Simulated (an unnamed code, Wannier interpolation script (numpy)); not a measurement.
**YHg: Hall response under strain**

Aim: follow the Hall conductivities of YHg as the cell is strained.

Method: PBE, plane waves, spinors with spin–orbit coupling; Wannier interpolation on the unnamed code's states.

This is a report of a sequence of runs, with most program output left out.

## Step 1: The structure

Symmetry: Pm-3m, No. 221, cubic system. Conventional cell: a = 3.680 Å, b = 3.680 Å, c = 3.680 Å, α = 90.00°, β = 90.00°, γ = 90.00°. Nearest to Y lie 8 Hg at 3.19 Å. Nearest to Hg lie 8 Y at 3.19 Å. Farther neighbours are not listed.

The cell is taken from the Crystallography Open Database. 

## Step 2: SCF on spinors, the unnamed code

Without spin–orbit coupling the spin Hall conductivity of a non-magnetic crystal vanishes, so the run uses two-component states. It also sets the energy scale for the windows of the Wannier step. A path through the zone is solved too, as a test for the model.

File input.yaml:

```yaml
crystal:
  lattice:
    - [3.68, 0.0, 0.0]
    - [0.0, 3.68, 0.0]
    - [0.0, 0.0, 3.68]
  atoms:
    - { symbol: "Y", position: [0.5, 0.5, 0.5] }
    - { symbol: Hg, position: [0.0, 0.0, 0.0] }
kpoints:
  mp_grid: { grid: [6, 6, 6] }
  band_path:
    path:
      - [0.0, 0.0, 0.0]
      - [0.0, 0.5, 0.0]
      - [0.5, 0.5, 0.0]
      - [0.0, 0.0, 0.0]
      - [0.5, 0.5, 0.5]
      - [0.0, 0.5, 0.0]
    npoints: 15
scf:
  occupations: { method: fermi_dirac, width: 0.05 }
  n_extra_bands: 23
  max_iter: 120
hamiltonian:
  xc: pbe
magnetization:
  noncollinear: true
  spin_orbit: true
output:
  write_bands: true
  eigenvalues: true
checkpoint:
  write: ck
```

Run with:

```sh
> dft run input.yaml --threads 4 --pin off --max-ram 9216MiB --backend cpu --events-out ev --progress --plain --runs-dir out
```

It took 6.2 s on 4 threads of Intel Xeon Platinum 8488C (Sapphire Rapids), shared host; peak memory 0.61 GiB.

This step gave:

| Property | Result |
| --- | --- |
| Fermi energy | 13.97 eV |

The run, held to time reversal, converged; its Fermi energy lies at 13.97 eV on this program's zero.

## Step 3: Wannier functions

The dense sums are done on a tight-binding model made from this coarse mesh. The frozen window covers the Fermi energy, where the model has to be best; the outer window reaches high to give the trial orbitals states to project on.

Trial orbitals: Y 5s, Y 5p, Y 4d, Hg 6s, Hg 6p and Hg 5d (36 spinor functions). The windows are counted from the Fermi energy of the run before: outer to 29.2 eV above it, frozen to 3.0 eV.

input.yaml, the sections that differ from step 2:

```yaml
kpoints:
  mp_grid: { grid: [6, 6, 6] }
checkpoint:
  read: ck
output:
  wannier:
    kmesh: [4, 4, 4]
    projections:
      - { species: "Y", l: s, shell: 5 }
      - { species: "Y", l: p, shell: 5 }
      - { species: "Y", l: d, shell: 4 }
      - { species: Hg, l: s, shell: 6 }
      - { species: Hg, l: p, shell: 6 }
      - { species: Hg, l: d, shell: 5 }
    seedname: w
    disentanglement: { window: [5.25, 43.13], frozen_window: [5.25, 16.97] }
# crystal, scf, hamiltonian, magnetization: as in step 2
```

The job ended after 11 s (4 threads; peak memory 0.83 GiB; 35 s of CPU time).

The run warns that some states missed the solver's threshold; the test on the path below shows whether that reached the model.

The run wrote the overlaps, projections and energies for the next step.

## Step 4: Interpolation on dense meshes

Now the model is summed over the zone. Several meshes show the convergence; the finer ones use the symmetry of the state to skip equivalent points.

A script picks the subspace from the projections, lowers the spread by a short descent, and takes spin and orbital operators from the orthonormalised projections. Pairs of states closer than 0.02 eV are damped in the spin and orbital sums (the key broadening serves the optics alone). Meshes are rounded to multiples of the Wannier mesh, and the results are averaged over the point group, which imposes its zeros and equalities. The tops of the windows are set anew from the energies on the Wannier mesh. The key l_leaves_out drops the listed p shells from the orbital operator. 

File berry.in:

```
seed = w
model = projections
fermi_energy = 13.97176
temperature = 100
threads = 4
electrons = 15
meshes = 28 28 28  56 56 56  84 84 84
reduce_mesh = true
outer_window = 5.25 41.90
frozen_window = 5.25 16.97
subspace_iterations = 15
spread_steps = 150
start = atomic
l_leaves_out = 2 5  # p shells of the metals
broadening = 0.1
bands_file = bands.tsv
path = 0 0 0  0 0.5 0  0.5 0.5 0  0 0 0  0.5 0.5 0.5  0 0.5 0
check_window = 1.5
```

Run with:

```sh
> python berry.py berry.in
```

The job ended after 48 s (4 threads; peak memory 0.32 GiB; 2.5 min of CPU time).

Counting electrons on the dense mesh moves the Fermi energy by -42 meV from the typed one; the mesh and smearing of the self-consistent run and the miss of the model all enter. All sums of the script use the moved value.

The model follows the run's bands within 1.5 eV of the Fermi energy to 25 meV r.m.s. and 83 meV at worst, inside the 50 and 400 meV that were set as limits.

On the meshes from coarse to fine the spin Hall component z:xy at 100 K reads 321, 323 and 323 (hbar/e) S/cm. The last step changes it by under 1 %, so at the Fermi energy the sum has settled for this model.

T = 100 K, mesh [84, 84, 84]. The spin Hall conductivity, z:xy = x:yz = y:zx by shift of the Fermi energy, zero at the neutral filling:

```tsv
shift of the Fermi energy (eV)	spin Hall conductivity, z:xy = x:yz = y:zx ((hbar/e) S/cm)
-1.50	-6.5
-1.40	-33.9
-1.35	-49.2
-1.25	-87.1
-1.20	-98.2
-1.10	-113
-1.00	-116
-0.95	-111
-0.85	-82.7
-0.75	-36.5
-0.70	-12.1
-0.60	43.6
-0.55	74.9
-0.45	152
-0.35	250
-0.30	272
-0.20	310
-0.10	343
-0.05	348
0.00	323
0.05	239
0.10	99.6
0.20	-29.7
0.30	25.9
0.35	39
0.45	98.1
0.55	212
0.60	95.6
0.70	17.1
0.75	-6.5
0.85	-81.8
0.95	-186
1.00	-225
1.10	-287
1.20	-336
1.25	-361
1.35	-572
1.40	-624
1.50	-390
```

## Step 5: Self-consistent run, the unnamed code

The cell is changed (axial strain +0.080, counted from the unstrained cell), and the chain is run anew.

The cell differs from the one that the last finished run ended in (a 3.680 → 3.541 Å, b 3.680 → 3.541 Å, c 3.680 → 3.974 Å).

input.yaml, the sections that differ from step 3:

```yaml
crystal:
  lattice:
    - [3.54108165, 0.0, 0.0]
    - [0.0, 3.54108165, 0.0]
    - [0.0, 0.0, 3.9744]
  atoms:
    - { symbol: "Y", position: [0.5, 0.5, 0.5] }
    - { symbol: Hg, position: [0.0, 0.0, 0.0] }
kpoints:
  mp_grid: { grid: [6, 6, 5] }
  band_path:
    path:
      - [0.0, 0.0, 0.0]
      - [0.0, 0.5, 0.0]
      - [0.5, 0.5, 0.0]
      - [0.0, 0.0, 0.0]
      - [0.0, 0.0, 0.5]
      - [0.0, 0.5, 0.5]
    npoints: 15
output:
  write_bands: true
  eigenvalues: true
checkpoint:
  write: ck
# scf, hamiltonian, magnetization: as in step 3
```

Run with:

```sh
> dft run input.yaml --threads 4 --pin off --max-ram 9216MiB --backend cpu --events-out ev --progress --plain --runs-dir out
```

The job ended after 6.6 s (4 threads; peak memory 0.61 GiB; 22 s of CPU time).

Read from the output:

| Property | Result |
| --- | --- |
| Fermi energy | 13.80 eV |

The run, held to time reversal, converged; its Fermi energy lies at 13.80 eV on this program's zero.

## Step 6: The Wannier set

The Wannier step is made anew for this run.

Trial orbitals: Y 5s, Y 5p, Y 4d, Hg 6s, Hg 6p and Hg 5d (36 spinor functions). The windows are counted from the Fermi energy of the run before: outer to 29.2 eV above it, frozen to 3.0 eV.

input.yaml, the sections that differ from step 5:

```yaml
kpoints:
  mp_grid: { grid: [6, 6, 5] }
checkpoint:
  read: ck
output:
  wannier:
    kmesh: [4, 4, 4]
    projections:
      - { species: "Y", l: s, shell: 5 }
      - { species: "Y", l: p, shell: 5 }
      - { species: "Y", l: d, shell: 4 }
      - { species: Hg, l: s, shell: 6 }
      - { species: Hg, l: p, shell: 6 }
      - { species: Hg, l: d, shell: 5 }
    seedname: w
    disentanglement: { window: [5.25, 42.96], frozen_window: [5.25, 16.8] }
# crystal, scf, hamiltonian, magnetization: as in step 5
```

Wall time 16 s (4 threads); peak memory 0.84 GiB; 53 s of CPU time.

The run warns that some states missed the solver's threshold; the test on the path below shows whether that reached the model.

The run wrote the overlaps, projections and energies for the next step.

## Step 7: Interpolation on dense meshes

The script again builds its own model from the overlaps and sums it.

File berry.in:

```
seed = w
model = projections
fermi_energy = 13.79815
temperature = 100
threads = 4
electrons = 15
meshes = 20 20 20  44 44 44  68 68 68
reduce_mesh = true
outer_window = 5.25 41.98
frozen_window = 5.25 16.80
subspace_iterations = 15
spread_steps = 150
start = atomic
l_leaves_out = 2 5  # p shells of the metals
broadening = 0.05
bands_file = bands.tsv
path = 0 0 0  0 0.5 0  0.5 0.5 0  0 0 0  0 0 0.5  0 0.5 0.5
check_window = 1.5
```

Run with:

```sh
> python berry.py berry.in
```

Run time: 44 s. Hardware: 4 threads; peak memory 0.33 GiB; 2.3 min of CPU time.

Counting electrons on the dense mesh moves the Fermi energy by +92 meV from the typed one; the mesh and smearing of the self-consistent run and the miss of the model all enter. All sums of the script use the moved value.

The model follows the run's bands within 1.5 eV of the Fermi energy to 19 meV r.m.s. and 85 meV at worst, inside the 50 and 400 meV that were set as limits.

On the meshes from coarse to fine the spin Hall component z:xy at 100 K reads 257, 295 and 279 (hbar/e) S/cm. The last step changes it by about 6 %.

## Step 8: The state with spin–orbit coupling, the unnamed code

The cell is changed (volume strain -0.060, counted from the unstrained cell), and the chain is run anew.

The cell differs from the one that the last finished run ended in (a 3.541 → 3.605 Å, b 3.541 → 3.605 Å, c 3.974 → 3.605 Å).

input.yaml, the sections that differ from step 6:

```yaml
crystal:
  lattice:
    - [3.60487688, 0.0, 0.0]
    - [0.0, 3.60487688, 0.0]
    - [0.0, 0.0, 3.60487688]
  atoms:
    - { symbol: "Y", position: [0.5, 0.5, 0.5] }
    - { symbol: Hg, position: [0.0, 0.0, 0.0] }
kpoints:
  mp_grid: { grid: [6, 6, 6] }
  band_path:
    path:
      - [0.0, 0.0, 0.0]
      - [0.0, 0.5, 0.0]
      - [0.5, 0.5, 0.0]
      - [0.0, 0.0, 0.0]
      - [0.5, 0.5, 0.5]
      - [0.0, 0.5, 0.0]
    npoints: 15
output:
  write_bands: true
  eigenvalues: true
checkpoint:
  write: ck
# scf, hamiltonian, magnetization: as in step 6
```

Run with:

```sh
> dft run input.yaml --threads 4 --pin off --max-ram 9216MiB --backend cpu --events-out ev --progress --plain --runs-dir out
```

Run time: 5 s. Hardware: 4 threads; peak memory 0.59 GiB; 19 s of CPU time.

Numbers from this step:

```yaml
fermi_energy: 15.04 eV
```

The run, held to time reversal, converged; its Fermi energy lies at 15.04 eV on this program's zero.

## Step 9: The Wannier set

Trial orbitals: Y 5s, Y 5p, Y 4d, Hg 6s, Hg 6p and Hg 5d (36 spinor functions). The windows are counted from the Fermi energy of the run before: outer to 30.4 eV above it, frozen to 3.0 eV.

input.yaml, the sections that differ from step 8:

```yaml
kpoints:
  mp_grid: { grid: [6, 6, 6] }
checkpoint:
  read: ck
output:
  wannier:
    kmesh: [4, 4, 4]
    projections:
      - { species: "Y", l: s, shell: 5 }
      - { species: "Y", l: p, shell: 5 }
      - { species: "Y", l: d, shell: 4 }
      - { species: Hg, l: s, shell: 6 }
      - { species: Hg, l: p, shell: 6 }
      - { species: Hg, l: d, shell: 5 }
    seedname: w
    disentanglement: { window: [6.11, 45.43], frozen_window: [6.11, 18.04] }
# crystal, scf, hamiltonian, magnetization: as in step 8
```

Elapsed: 10 s, on 4 threads; peak memory 0.81 GiB.

The run warns that some states missed the solver's threshold; the test on the path below shows whether that reached the model.

The run wrote the overlaps, projections and energies for the next step.

## Step 10: Berry-phase sums

File berry.in:

```
seed = w
model = projections
fermi_energy = 15.03699
temperature = 100
threads = 4
electrons = 15
meshes = 28 28 28  60 60 60  88 88 88
reduce_mesh = true
outer_window = 6.11 44.44
frozen_window = 6.11 18.04
subspace_iterations = 15
spread_steps = 150
start = atomic
l_leaves_out = 2 5  # p shells of the metals
broadening = 0.2
bands_file = bands.tsv
path = 0 0 0  0 0.5 0  0.5 0.5 0  0 0 0  0.5 0.5 0.5  0 0.5 0
check_window = 1.5
```

Run with:

```sh
> python berry.py berry.in
```

Run time: 53 s. Hardware: 4 threads; peak memory 0.34 GiB.

Counting electrons on the dense mesh moves the Fermi energy by -41 meV from the typed one; the mesh and smearing of the self-consistent run and the miss of the model all enter. All sums of the script use the moved value.

The model follows the run's bands within 1.5 eV of the Fermi energy to 26 meV r.m.s. and 86 meV at worst, inside the 50 and 400 meV that were set as limits.

On the meshes from coarse to fine the spin Hall component z:xy at 100 K reads 338, 340 and 342 (hbar/e) S/cm. The last step changes it by under 1 %, so at the Fermi energy the sum has settled for this model.

## Step 11: Side by side

```tsv
run	spin Hall conductivity ((hbar/e) S/cm)	miss along the path near the Fermi energy, r.m.s. (eV)	core-minutes
unstrained	323	0.0250	4.3
axial strain +0.080	279	0.0187	4.4
volume strain -0.060	342	0.0263	4.5
```

The runs together, line z:xy. Table of spin Hall conductivity, z:xy by shift of the Fermi energy, zero at the neutral filling; values in (hbar/e) S/cm:

```tsv
shift of the Fermi energy (eV)	unstrained	axial strain +0.080	volume strain -0.060
-1.50	-6.5	42	-31.9
-1.35	-49.2	41.5	-70.4
-1.20	-98.2	49.6	-102
-1.05	-116	37.4	-107
-0.95	-111	16.1	-98.1
-0.80	-61.3	-7.7	-47.4
-0.65	15.2	-20.6	22.5
-0.50	110	-5.7	109
-0.35	250	32.5	241
-0.20	310	95.4	309
-0.05	348	224	356
0.00	323	279	342
0.05	239	336	276
0.20	-29.7	357	-29.9
0.35	39	-26.1	49.7
0.50	222	-82.5	253
0.65	45.2	-72.1	61.1
0.80	-36.1	-35.9	-36.7
0.95	-186	-22.7	-183
1.05	-258	-40.1	-254
1.20	-336	-98.5	-323
1.35	-572	-207	-370
1.50	-390	-539	-562
```

The three components z:xy, x:yz and y:zx, in (ħ/e) S/cm:

```tsv
run	z:xy	x:yz	y:zx
unstrained	323	323	323
axial strain +0.080	279	270	237
volume strain -0.060	342	342	342
```

## Step 12: Outcome

| Quantity | Value |
| --- | --- |
| spin Hall conductivity z:xy, unstrained | 323 (hbar/e) S/cm |
| spin Hall conductivity z:xy, axial strain +0.080 | 279 (hbar/e) S/cm |
| spin Hall conductivity z:xy, volume strain -0.060 | 342 (hbar/e) S/cm |

**Reading.** The component that moves most, y:zx, spans 237 to 342 (ħ/e) S/cm over the 3 runs whose values stand, and z:xy spans 279 to 342. Atoms moved with the cell and were not relaxed. Axial strain changes the main axis by the stated share at fixed volume. Only the intrinsic part is computed; wherever there are carriers, scattering adds side-jump and skew parts of either sign.

[Logs and program files are shortened in this print: banners, set-up blocks, solver, clock and traceback lines can be left out without a mark of their own.]

[Logs are printed without paths, hosts, clocks, repeated set-up lines and the standing remarks that a program may print on its own settings, such as how far it seeks lower states.]

[Hosts, paths, dates, database ids (printed as entryN), source tags and the programs' standing remarks are cut or masked in the printed files.]

[Where a cell is said to come from a database of computed structures, the database is the Materials Project.]

[Lattice constants of own cells that a recipe calls measured were typed without a cited source.]
